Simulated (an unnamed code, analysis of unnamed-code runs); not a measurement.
# Li vacancy with H in LiTaO3: local vibrational mode, PBE, part 2 of 2

Aim: the local vibrational mode of the Li vacancy with H in LiTaO3, to be set beside the measurement. Set-up: PBE, 80-site cell, measured lattice, 420 eV, k: the single point 1/4 1/4 1/4. The model is a cell of 80 host atoms with 1 Li taken out and 1 H put in. The frequencies come from force constants among the defect atom and its neighbours, with the masses of the isotopes named. The measured lattice removes the functional's error in the volume.

unnamed code; PBE, 80-site cell, measured lattice, 420 eV, k: the single point 1/4 1/4 1/4.

So far: The structure; Relaxation, charge 0.

### 2. Relaxation, charge 0 (continued)

Level of this step: plane-wave PAW DFT, PBE; relaxation of all atoms of a defect supercell (unnamed code).

Step by step:

| step | energy less that of the first step (eV) | largest force component (eV/Å) |
| --- | --- | --- |
| 1 | 0.0000 | 3.3812 |
| 2 | -0.8404 | 0.9524 |
| 3 | -0.9300 | 0.6024 |
| 4 | -0.9791 | 0.2366 |
| 5 | -0.9971 | 0.2264 |
| 6 | -1.0028 | 0.1420 |
| 7 | -1.0038 | 0.0923 |
| 8 | -1.0058 | 0.0236 |
| 9 | -1.0059 | 0.0212 |
| 10 | -1.0061 | 0.0061 |

The atoms that moved most (Å, from the sites as typed, ahead of the random displacement):

| atom | dx | dy | dz | length |
| --- | --- | --- | --- | --- |
| H80 | 0.110 | 0.078 | 0.230 | 0.267 |
| Ta13 | 0.072 | -0.123 | 0.078 | 0.162 |
| Li62 | -0.012 | 0.003 | 0.101 | 0.102 |
| O37 | 0.060 | 0.074 | 0.010 | 0.095 |
| Li1 | -0.016 | -0.088 | 0.009 | 0.090 |
| Ta34 | -0.043 | 0.025 | -0.052 | 0.072 |
| O68 | 0.024 | 0.022 | -0.061 | 0.069 |
| O35 | 0.052 | 0.038 | 0.023 | 0.068 |

Neighbours of the ideal centre at the end:

| atom | distance (Å) |
| --- | --- |
| H80 | 1.030 |
| O37 | 1.932 |
| O56 | 2.104 |
| O65 | 2.118 |
| O60 | 2.322 |
| O39 | 2.331 |
| O68 | 2.351 |
| Ta3 | 2.958 |
| Ta54 | 3.013 |

Neighbours of the added atoms: H80: O37 0.98, O56 2.48, O65 2.57 Å.

Numbers from this step:

| Property | Result |
| --- | --- |
| free energy | -189334.6712 eV |

The relaxation ends 13 meV an atom lower than the displaced start, with a largest force component of 0.0061 eV/Å.

### 3. Local vibrational modes

A local mode lives on the defect and the atoms next to it, so only the sites listed in the input are displaced, which costs far fewer SCF runs than the whole cell would.

This step: plane-wave PAW DFT, PBE; finite-displacement force constants among the atoms nearest to a defect, the others at rest.

modes/input.yaml

```yaml
crystal:
  lattice:
    - [5.15399998, 2.97566324, 9.18866661]
    - [-5.15399998, 2.97566324, 9.18866661]
    - [0.0, -5.95132659, 9.18866658]
  atoms:
    - { symbol: Li, position: [0.35259432, 0.355739232, 0.368918433] }
    - { symbol: Li, position: [0.113059937, 0.1069799, 0.104428743] }
    - { symbol: Ta, position: [0.500033909, 0.500335909, 0.500857205] }
[... 30 atom lines left out ...]
    - { symbol: Ta, position: [0.245183581, 0.753615836, 0.74515298] }
[... 1 atom line left out ...]
    - { symbol: O, position: [0.315733876, 0.942243391, 0.635098033] }
    - { symbol: O, position: [0.452848317, 0.635924763, 0.808118835] }
[... 1 atom line left out ...]
    - { symbol: O, position: [0.380630947, 0.69510246, 0.564766788] }
[... 14 atom lines left out ...]
    - { symbol: Ta, position: [0.746600327, 0.253919169, 0.7473251] }
[... 1 atom line left out ...]
    - { symbol: O, position: [0.820021514, 0.436321067, 0.641724566] }
[... 3 atom lines left out ...]
    - { symbol: O, position: [0.562705019, 0.382935419, 0.694820628] }
[... 3 atom lines left out ...]
    - { symbol: Ta, position: [0.746749311, 0.746216669, 0.255439524] }
    - { symbol: O, position: [0.639208928, 0.822305317, 0.436106539] }
[... 2 atom lines left out ...]
    - { symbol: O, position: [0.693925167, 0.562862914, 0.382418547] }
[... 11 atom lines left out ...]
    - { symbol: H, position: [0.548036452, 0.626118801, 0.714447364] }
basis:
  ecutwfc: 420
  xc_grid: 2
hamiltonian:
  xc: pbe
kpoints:
  mp_grid: { grid: [1, 1, 1], shift: [0.25, 0.25, 0.25] }
scf:
  occupations: { method: fermi_dirac, width: 0.01 }
  max_iter: 120
output: {}
checkpoint:
  read: "../relax.run"
phonons:
  supercell: [1, 1, 1]
  displaced_sites: [12, 36, 55, 64, 79]
```

Command:

```
$ dft run input.yaml --threads 2 --pin off --max-ram 4710MiB --backend cpu --events-out ev --progress --plain --runs-dir out
```

Numbers of over 12 decimals in the logs are rounded to 6 here.

The program printed:

```text
[...]
Crystal: 80 atoms, lattice volume = 845.536 Å³
Basis set: ecut = 420 eV, 16489 PW (Γ), exchange–correlation on 150×150×150 points (8 copies of the dense FFT grid, shifted against one another)
Bands: 351, of which v1, the nominal top of the filled ones, is band 271 counted from 1 (270 counted from 0)
Symmetry: 1 space group operations
k-points: 1
[...]
iter 1 solved again at ethr=1.02e-11 eV; its pass at ethr=3.10e-3 eV (dr2=5.53e-8 eV) is discarded
[...]
SCF iter   5: F=-189334.671158 eV  HF=-189334.671158 eV  |F-HF|=2.91e-11  |Δ(HF+E_count)|=    0.00e0  Δρ=7.86e-8  dr2=4.56e-11  ethr=1.00e-12  ⟨swp⟩=3.0  Hψ=1170  notcnv=0
SCF 1 converged in 5 iterations: F = -189334.671158 eV  dr2 = 4.56e-11
[...]
SCF 2 converged in 9 iterations: F = -189334.671086 eV  dr2 = 3.17e-12
[...]
symmetry images taken by strict's conditions (phonons.symmetry_images: auto; settled by no image being taken that strict refuses)
  force constants formed among 5 of 80 sites (Ta 12, O 36, O 55, O 64, H 79); the other 75 at rest. The modes move the named sites alone.
  the frequencies, the zero-point energy and the sums are of the block with the acoustic sum rule laid on its rows. Row sums over every site: 1.8e-4 eV/Å² at the most
  transpose residual: 4.5e-4 eV/Å²
  largest component of a force at the reference: 6.1e-3 eV/Å on a named site, 5.3e-3 eV/Å on a site at rest
  frequencies among the named sites at Γ of the cell (cm⁻¹): 189.30 211.52 221.69 250.69 294.54 299.97 346.01 366.53 371.46 505.41 519.25 707.90 712.37 948.00 3574.16
  unstable modes among the named sites: 0
  frequencies as built, with no sum rule (cm⁻¹): 189.30 211.52 221.69 250.69 294.54 299.96 346.01 366.53 371.46 505.40 519.24 707.90 712.37 947.97 3574.16
  zero-point energy: 0.590090 eV/cell   skipped modes (ω ≤ 0): 0
  not written: the harmonic force-constant file, the file of eigenvectors (these modes' are written with the force constants), the density of states and the dispersion, which are of every site
[key lines of the parts left out:]
SCF converged after 5 iterations
Free energy (F): -189334.671158 eV
Fermi energy:    9.614364 eV
```

The job ended after 30 min (2 threads of Arm Neoverse N1, shared host; peak memory 2 GiB; 59 min of CPU time).

Reading the cycles: dr2 is the Hartree energy of the density residual (eV), the measure of convergence; HF is the Harris–Foulkes estimate of the energy, which meets the free energy F at convergence.

Read from the output:

```
free energy : -189334.6712 eV
```

The modes with the largest weight on the probed atoms (the light atom of a pair), for the masses of each isotope. Modes of the displaced atoms (local only where they lie over the host's phonons):

| isotopes | mode (cm⁻¹) | share of the defect atoms |
| --- | --- | --- |
| H | 3574 | 0.942 |
| H | 948.1 | 0.92 |
| H | 519.3 | 0.841 |
| D | 2601 | 0.889 |
| D | 699.5 | 0.359 |
| D | 400.5 | 0.562 |

### 4. Results

```yaml
distance_from_the_defect_atom_to_its_nearest_neighbour: 0.978 Å
o_h_stretch_1h: 3574 cm⁻¹
time_of_the_whole_chain: 39 min on 2 threads
```

**Reading.** O-H stretch, 1H: computed 3574 cm⁻¹, measured 3475 cm⁻¹; 99 cm⁻¹ (3 %) above the measurement. The computed value is harmonic, while the measured line is the anharmonic fundamental, which for X–H stretches usually lies a few per cent lower. Only the named neighbours move, so modes near the host's band are approximate.

[Logs are printed without paths, hosts, clocks, repeated set-up lines and the standing remarks that a program may print on its own settings, such as how far it seeks lower states.]

[Hosts, paths, dates, database ids (printed as entryN), source tags and the programs' standing remarks are cut or masked in the printed files.]

[For some hosts the program warned that the k-mesh of the response run may be too coarse for force constants and the static dielectric constant; such warnings are not shown here.]
